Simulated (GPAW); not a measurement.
# F K-edge XANES of KF (Pm-3m), part 2 of 3

Aim: the near-edge shape at the F K edge of KF (Pm-3m), and what the core hole does to it.

GPAW 26.7.0; X-ray absorption from dipole matrix elements to empty bands, plane-wave PAW LDA.

So far. Step 2 (Ground state of the crystal): The mesh shows a gap of 5.91 eV, so the hole is first treated in a charged cell, without the excited electron. Step 3 (Spectrum without a core hole, F atom 2): Main maxima below 24 eV (height): 3.5 eV (2.02), 5.1 eV (3.18), 10.9 eV (0.77) and 21.8 eV (1.83). A K edge sees empty p states on the absorber.

### Step 5. Spectrum with FCH, F atom 2

The holes are 6.5 Å apart. In GPAW the data set carries the hole's charge, so charge=0 means a charged cell and charge=-1 a neutral one. The excited electron is left out and a uniform background balances the charge. After the field has converged, empty bands are computed with the density fixed and the dipole matrix elements are summed.

xas.py reads:

```python
import numpy as np
from ase import Atoms
from ase.parallel import parprint, paropen
from gpaw import GPAW, PW, FermiDirac, Mixer, MixerDif, setup_paths
from gpaw.test import gen
setup_paths.insert(0, '.')
gen('F', name='fch1s', xcname='LDA', corehole=(1, 0, 1), write_xml=True)
from gpaw.mpi import world
world.barrier()

atoms = Atoms('K8F8',
    cell=[[6.51791, 0, 0],
     [0, 6.51791, 0],
     [0, 0, 6.51791]],
    scaled_positions=[[0, 0, 0],
     [0, 0, 0.5],
     [0, 0.5, 0],
     [0.5, 0, 0],
     [0, 0.5, 0.5],
     [0.5, 0, 0.5],
     [0.5, 0.5, 0],
     [0.5, 0.5, 0.5],
     [0.25, 0.25, 0.25],
     [0.25, 0.25, 0.75],
     [0.25, 0.75, 0.25],
     [0.75, 0.25, 0.25],
     [0.25, 0.75, 0.75],
     [0.75, 0.25, 0.75],
     [0.75, 0.75, 0.25],
     [0.75, 0.75, 0.75]],
    pbc=True)
atoms.calc = calc = GPAW(legacy_gpaw=True, mode=PW(500), xc='LDA', setups={8: 'fch1s'},
    kpts={'size': (3, 3, 3), 'gamma': True}, occupations=FermiDirac(0.02),
    charge=0, mixer=Mixer(0.1, 5, 50), maxiter=150,
    convergence={'density': 0.0001}, txt='scf.txt')
energy = atoms.get_potential_energy() + calc.get_reference_energy()
ef = calc.get_fermi_level()
out = dict(energy=energy, fermi=ef, forces=atoms.get_forces().tolist())
parprint(f'all-electron energy {energy:.4f} eV, Fermi level {ef:.4f} eV')
ev = np.array([[calc.get_eigenvalues(k, s) for k in range(len(calc.get_ibz_k_points()))] for s in range(calc.get_number_of_spins())])
out['homo'], out['lumo'], out['counts'] = ev[ev < ef].max(), ev[ev > ef].min(), sorted(set((ev < ef).sum((0, 2)).tolist()))
out['filled'] = (ev[:, 0] < ef).sum(1).tolist()

from ase.units import Ha
from gpaw.xas import dipole_matrix_elements
nb = int(calc.get_number_of_electrons() / 2) + 167
top, nb = nb, nb + 8 + nb // 12
nscf = calc.fixed_density(kpts={'size': (4, 4, 4), 'gamma': True}, nbands=nb,
    convergence={'bands': top, 'eigenstates': 1e-5}, maxiter=60, txt='nscf.txt')
cell = atoms.cell.array
ops = [cell.T @ U.T @ np.linalg.inv(cell.T) for U in nscf.wfs.kd.symmetry.op_scc]
filled = [64]  # bands filled in the ground state, by spin
E = np.arange(-6, 34, 0.1)
fwhm = np.interp(E, [4, 25], [0.9, 3.5])
Y, X, zero, highest = 0, 0, 1e9, 1e9
for spin in range(nscf.get_number_of_spins()):
    wfs = nscf.wfs
    A = dipole_matrix_elements(wfs.setups[8])
    eps = np.zeros((wfs.kd.nibzkpts, nb))
    d = np.zeros((3, A.shape[1], wfs.kd.nibzkpts, nb), complex)
    for kpt in wfs.kpt_u:
        if kpt.s == spin and 8 in kpt.P_ani:
            eps[kpt.k] = kpt.eps_n * Ha
            d[:, :, kpt.k] = (kpt.weight * wfs.nspins / 2) ** 0.5 * np.inner(A, kpt.P_ani[8])
    world.sum(eps)
    world.sum(d)
    T = np.einsum('amkn,bmkn->abkn', d, d.conj()).real
    T = sum(np.einsum('ai,ijkn,bj->abkn', R, T, R) for R in ops) / len(ops)
    empty = np.ones_like(eps, bool) & (np.arange(nb) >= filled[spin])
    zero, highest = min(zero, eps[empty].min()), min(highest, eps[:, top - 1].min())
    lines = [(eps, T, empty)] if spin == 0 else lines + [(eps, T, empty)]
for eps, T, empty in lines:
    f = np.einsum('aakn->akn', T).reshape(3, -1)
    x = eps.ravel() - zero
    w = np.interp(x, E, fwhm) / 2.35482
    g = np.exp(-0.5 * ((E[:, None] - x) / w) ** 2) / (w * (2 * np.pi) ** 0.5)
    Y = Y + (f * empty.ravel()) @ g.T
    X = X + (f * ~empty.ravel()) @ g.T
out.update(E=E.round(2).tolist(), xas=Y.tolist(), xes=X.tolist(), zero=zero, valid=highest - zero, nk=len(eps), nb=nb)
for i in range(0, len(E), 10):
    parprint(f'{E[i]:7.2f}', *(f'{v:10.3e}' for v in Y[:, i]))
import json
with paropen('out.json', 'w') as f:
    json.dump(out, f)
```

Launch:

```bash
OMP_NUM_THREADS=1 mpirun -n 4 gpaw python xas.py
```

Numbers of over 12 decimals in the logs are rounded to 6 here.

What it wrote:

```text
Input parameters:
  convergence: {density: 0.0001}
  kpts: {gamma: True,
         size: (3, 3, 3)}
  maxiter: 150
  mixer: {backend: pulay,
          beta: 0.1,
          method: separate,
          nmaxold: 5,
          weight: 50}
  mode: {ecut: 500.0,
         name: pw}
  occupations: {fixmagmom: False,
                name: fermi-dirac,
                width: 0.02}
  setups: {8: fch1s}

Initialize ...

[... PAW data sets ...]

Reference energy: -151613.709327  # eV

Spin-paired calculation

[... convergence settings ...]
Symmetries present (total): 6
  [... symmetry matrices ...]

27 k-points: 3 x 3 x 3 Monkhorst-Pack grid
6 k-points in the irreducible part of the Brillouin zone
       k-points in crystal coordinates                weights
   0:     0.00000000    0.00000000    0.00000000          1/27
   1:     0.33333333    0.00000000   -0.33333333          6/27
   2:     0.33333333    0.00000000    0.00000000          6/27
   3:     0.33333333    0.33333333   -0.33333333          6/27
   4:     0.33333333    0.33333333    0.00000000          6/27
   5:     0.33333333    0.33333333    0.33333333          2/27

Wave functions: Plane wave expansion
  Cutoff energy: 500.000 eV
  Number of coefficients (min, max): 7025, 7075
  Pulay-stress correction: 0.000000 eV/Ang^3 (de/decut=0.000000)
  Using FFTW library
  Wavefunction extrapolation:
    Improved wavefunction reuse through dual PAW basis

Occupation numbers: Fermi-Dirac:
  width: 0.0200  # eV

Eigensolver
   Davidson(niter=2)

Densities:
  Coarse grid: 35*35*35 grid
  Fine grid: 70*70*70 grid
  Total Charge: 1.000000

Density mixing:
  Method: separate
  Backend: pulay
  Linear mixing parameter: 0.1
  old densities: 5
  Width of damping distribution: 1.1
  Damping of long wavelength oscillations: 50

[... Hamiltonian set-up ...]
Number of atoms: 16
Number of atomic orbitals: 72
Number of bands in calculation: 72
Number of valence electrons: 128
Bands to converge: occupied

... initialized

Initializing position-dependent things.

Density initialized from atomic densities
Creating initial wave functions:
  72 bands from LCAO basis set

Positions:
   0 K      0.000000    0.000000    0.000000    ( 0.0000,  0.0000,  0.0000)
   1 K      0.000000    0.000000    3.258955    ( 0.0000,  0.0000,  0.0000)
   2 K      0.000000    3.258955    0.000000    ( 0.0000,  0.0000,  0.0000)
   3 K      3.258955    0.000000    0.000000    ( 0.0000,  0.0000,  0.0000)
   4 K      0.000000    3.258955    3.258955    ( 0.0000,  0.0000,  0.0000)
   5 K      3.258955    0.000000    3.258955    ( 0.0000,  0.0000,  0.0000)
   6 K      3.258955    3.258955    0.000000    ( 0.0000,  0.0000,  0.0000)
[...]
13 F      4.888432    1.629477    4.888432    ( 0.0000,  0.0000,  0.0000)
  14 F      4.888432    4.888432    1.629477    ( 0.0000,  0.0000,  0.0000)
  15 F      4.888432    4.888432    4.888432    ( 0.0000,  0.0000,  0.0000)

Unit cell:
           periodic     x           y           z      points  spacing
  1. axis:    yes    6.517910    0.000000    0.000000    35     0.1862
  2. axis:    yes    0.000000    6.517910    0.000000    35     0.1862
  3. axis:    yes    0.000000    0.000000    6.517910    35     0.1862

  Lengths:   6.517910   6.517910   6.517910
  Angles:   90.000000  90.000000  90.000000

Effective grid spacing dv^(1/3) = 0.1862

iter:   1  -101.177117
iter:   2   -97.184146   -1.04  -1.26
iter:   3   -92.050473   -0.54  -1.34
iter:   4   -91.488323   -1.49  -1.47
iter:   5   -91.215846   -1.62  -1.59
iter:   6   -91.137981   -1.95  -2.05
iter:   7   -91.133207   -1.76  -2.23
iter:   8   -91.066177   -2.54  -2.31
iter:   9   -91.074055   -2.55  -2.85
iter:  10   -91.063975c  -3.34  -2.76
iter:  11   -91.063882c  -4.10  -3.51
iter:  12   -91.063864c  -5.39  -3.48
iter:  13   -91.063858c  -5.87  -3.60
iter:  14   -91.063848c  -6.27  -3.77
iter:  15   -91.063843c  -6.28  -3.86
iter:  16   -91.063835c  -6.66  -3.93
iter:  17   -91.063832c  -6.54  -4.16c
iter:  18   -91.063830c  -6.99  -4.53c
iter:  19   -91.063829c  -7.52c -4.77c

Converged after 19 iterations.

Dipole moment: (-0.790169, -0.790169, -0.790169) |e|*Ang

Energy contributions relative to reference atoms: (reference = -151613.709327)

Kinetic:         +8.623548
Potential:      -21.321807
External:        +0.000000
XC:             -74.914921
Entropy (-ST):   -0.000000
Local:           -3.450649
SIC:             +0.000000
--------------------------
Free energy:    -91.063829
Extrapolated:   -91.063829

Showing only first 2 kpts
 Kpt  Band  Eigenvalues  Occupancy
  0    62      0.77311    2.00000
  0    63      0.77311    2.00000
  0    64      5.86665    0.00000
  0    65      8.13658    0.00000

  1    62      0.55866    2.00000
  1    63      0.77214    2.00000
  1    64      6.92925    0.00000
[...]
Fermi level: 2.15694

Gap: 5.094 eV
Transition (v -> c):
  (s=0, k=0, n=63, [0.00, 0.00, 0.00]) -> (s=0, k=0, n=64, [0.00, 0.00, 0.00])
No difference between direct/indirect transitions

Forces in eV/Ang:
  0 K    -0.45105   -0.45105   -0.45105
  1 K    -0.45107   -0.45107    0.45106
  2 K    -0.45107    0.45106   -0.45107
  3 K     0.45106   -0.45107   -0.45107
  4 K    -0.45109    0.45107    0.45107
  5 K     0.45107   -0.45109    0.45107
  6 K     0.45107    0.45107   -0.45109
[...]
13 F    -0.00032    0.00033   -0.00032
 14 F    -0.00032   -0.00032    0.00033
 15 F    -0.00033   -0.00033   -0.00033
Scalar-relativistic atomic LDA calculation for F (Fluorine, Z=9)
Core hole in 1s state (1s occupation: 1.0)
300 radial gridpoints.
|------------------------------------------------|
|------------------------------------------------|
[... the atom generator's iteration count ...]

Energy contributions:
-------------------------
Kinetic:      +73.074518
XC:            -7.529720
Potential:   -138.883139
-------------------------
Total:        -73.338341

state      eigenvalue         ekin         rmax
-----------------------------------------------
1s^1.0 :   -27.508849    38.870947        0.112
2s^2.0 :    -1.877741     5.094802        0.712
2p^5.0 :    -1.212468     4.802793        0.605
-----------------------------------------------
(units: Bohr and Hartree)

Generating PAW setup
Kinetic energy of the core from tauc = 38.910803
Cutoffs:
rc(s)=1.200
rc(p)=1.200
rc(d)=1.200
rc(vbar)=1.080
rc(comp)=1.200
rc(nct)=1.200

Kinetic energy of the core states: 38.870947
Charge: 1.0
Core electrons: 1.0
Valence electrons: 7.0
Pseudo-core charge: 0.000102
Shape function alpha=6.944
Pseudo-electron charge 5.398325
state    eigenvalue         norm
--------------------------------
2s(2) :    -1.877741     1.039630
*s    :    -0.877741
2p(5) :    -1.212468     0.663793
*p    :    -0.212468
*d    :     0.000000
--------------------------------

Diagonalizing with gridspacing h=0.050

state   all-electron     PAW
-------------------------------
2s:      -1.877741    -1.879888
2p:      -1.212468    -1.215269
*d:                   -0.058611
*f:                   -0.013370
-------------------------------
all-electron energy -151704.7732 eV, Fermi level 2.1569 eV
[...]
31.00  2.130e-05  2.130e-05  2.130e-05
  32.00  2.262e-05  2.262e-05  2.262e-05
  33.00  2.389e-05  2.389e-05  2.389e-05
```

Run time: 2.1 min. Hardware: 4 MPI ranks of Intel Xeon 6975P-C (Granite Rapids), shared host; peak memory 0.51 GiB.

The F K spectrum, F atom 2, full core hole (charged cell) (energy from the lowest empty level; intensity scaled to a mean of 1 over the first 20 eV):

```
E (eV)  intensity
  -2.0       0.00
  -1.5       0.00
  -1.0       0.00
  -0.5       0.00
   0.0       0.01
   0.5       0.05
   1.0       0.10
   1.5       0.37
   2.0       1.29
   2.5       2.77
   3.0       3.41
   3.5       2.77
   4.0       2.11
   4.5       2.02
   5.0       1.19
   5.5       0.88
   6.0       1.02
   6.5       1.03
   7.0       0.83
   7.5       0.54
   8.0       0.37
   8.5       0.29
   9.0       0.22
   9.5       0.22
  10.0       0.35
  10.5       0.57
  11.0       0.74
  11.5       0.79
  12.0       0.75
  12.5       0.71
  13.0       0.71
  13.5       0.74
  14.0       0.80
  14.5       0.86
  15.0       0.89
  15.5       0.89
  16.0       0.86
  16.5       0.85
  17.0       0.86
  17.5       0.91
  18.0       1.02
  18.5       1.20
  19.0       1.42
  19.5       1.67
  20.0       1.88
  20.5       1.99
  21.0       1.97
  21.5       1.82
  22.0       1.58
  22.5       1.31
  23.0       1.06
  23.5       0.87
  24.0       0.75
  24.5       0.68
  25.0       0.66
  25.5       0.68
  26.0       0.70
  26.5       0.72
  27.0       0.73
  27.5       0.72
  28.0       0.70
  28.5       0.67
  29.0       0.64
```

Main maxima below 24 eV (height): 3.0 eV (3.41), 6.3 eV (1.05), 11.5 eV (0.79) and 20.7 eV (2.00). 

The hole costs E(hole) − E(ground) = 683.62 eV, and the lowest empty level of the hole cell on the spectrum's mesh lies at 5.87 eV, which puts the zero at 689.48 eV. One term is added: -9.89 eV, since the hole is spin-paired here and a spin-polarised one costs that much less in the free atom (computed apart). The photon energy is then 679.59 eV. The functional and the charged cell's background leave an error in such absolute values: in the free atom LDA prices this hole 4.7 eV below PBE (computed apart), and PBE is itself good to a few eV.

### Step 6. Spectrum with XCH, F atom 2

The holes are 6.5 Å apart. In GPAW the data set carries the hole's charge, so charge=0 means a charged cell and charge=-1 a neutral one. The excited electron is kept in the cell, where it fills the lowest empty states and screens the hole. After the field has converged, empty bands are computed with the density fixed and the dipole matrix elements are summed.

Changed against the first core-hole run: core hole to XCH, with the smearing that suits a partly filled band.

xas.py: that of step 5 with these lines changed.

```diff
@@ -32,4 +32,4 @@
 atoms.calc = calc = GPAW(legacy_gpaw=True, mode=PW(500), xc='LDA', setups={8: 'fch1s'},
-    kpts={'size': (3, 3, 3), 'gamma': True}, occupations=FermiDirac(0.02),
-    charge=0, mixer=Mixer(0.1, 5, 50), maxiter=150,
+    kpts={'size': (3, 3, 3), 'gamma': True}, occupations=FermiDirac(0.04),
+    charge=-1, mixer=Mixer(0.1, 5, 50), maxiter=150,
     convergence={'density': 0.0001}, txt='scf.txt')
```

What it wrote:

```text
Input parameters:
  charge: -1
  convergence: {density: 0.0001}
  kpts: {gamma: True,
         size: (3, 3, 3)}
  maxiter: 150
  mixer: {backend: pulay,
          beta: 0.1,
          method: separate,
          nmaxold: 5,
          weight: 50}
  mode: {ecut: 500.0,
         name: pw}
  occupations: {fixmagmom: False,
                name: fermi-dirac,
                width: 0.04}
  setups: {8: fch1s}

Initialize ...

[...]
*p    :    -0.212468
*d    :     0.000000
--------------------------------

Diagonalizing with gridspacing h=0.050

state   all-electron     PAW
-------------------------------
2s:      -1.877741    -1.879888
2p:      -1.212468    -1.215269
*d:                   -0.058611
*f:                   -0.013370
-------------------------------
all-electron energy -151698.1128 eV, Fermi level 6.9857 eV
[...]
32.00  2.204e-05  2.204e-05  2.204e-05
  33.00  2.342e-05  2.342e-05  2.342e-05
[key lines of the parts left out:]
Converged after 19 iterations.
Dipole moment: (-0.544985, -0.544985, -0.544985) |e|*Ang
Free energy:    -84.415757
Fermi level: 6.98571
```

Run time: 2.2 min. Hardware: 4 MPI ranks; peak memory 0.51 GiB.

```
E (eV)  first run  this run
  -2.0       0.00      0.00
  -1.0       0.00      0.00
   0.0       0.01      0.01
   1.0       0.10      0.10
   2.0       1.29      1.08
   3.0       3.41      3.17
   4.0       2.11      2.28
   5.0       1.19      1.40
   6.0       1.02      1.15
   7.0       0.83      0.89
   8.0       0.37      0.39
   9.0       0.22      0.20
  10.0       0.35      0.36
  11.0       0.74      0.76
  12.0       0.75      0.77
  13.0       0.71      0.72
  14.0       0.80      0.80
  15.0       0.89      0.87
  16.0       0.86      0.84
  17.0       0.86      0.83
  18.0       1.02      0.97
  19.0       1.42      1.36
  20.0       1.88      1.85
  21.0       1.97      2.02
  22.0       1.58      1.67
  23.0       1.06      1.14
  24.0       0.75      0.81
  25.0       0.66      0.71
  26.0       0.70      0.75
  27.0       0.73      0.76
  28.0       0.70      0.71
```

The scaled spectrum changes by 8 % r.m.s. The highest intensity below 16 eV goes from 3.0 eV (3.41) to 3.1 eV (3.17).

The photon energy of the zero moves by +0.79 eV.

(Continued in part 3 of 3.)

[Banner, clock and machine lines of the logs are left out without a mark of their own.]

[Logs are printed without paths, hosts, clocks, repeated set-up lines and the standing remarks that a program may print on its own settings, such as how far it seeks lower states.]

[Hosts, paths, dates, database ids (printed as entryN), source tags and the programs' standing remarks are cut or masked in the printed files.]

[Lists of maxima count a maximum above −3 eV only where it reaches 4 % of the highest in the window and stands out from its surroundings by 2 % of it (1.5 % where it reaches 55 %); shoulders and weaker maxima are passed over, and of the rest the first, up to two pre-edge ones and the few strongest are named.]
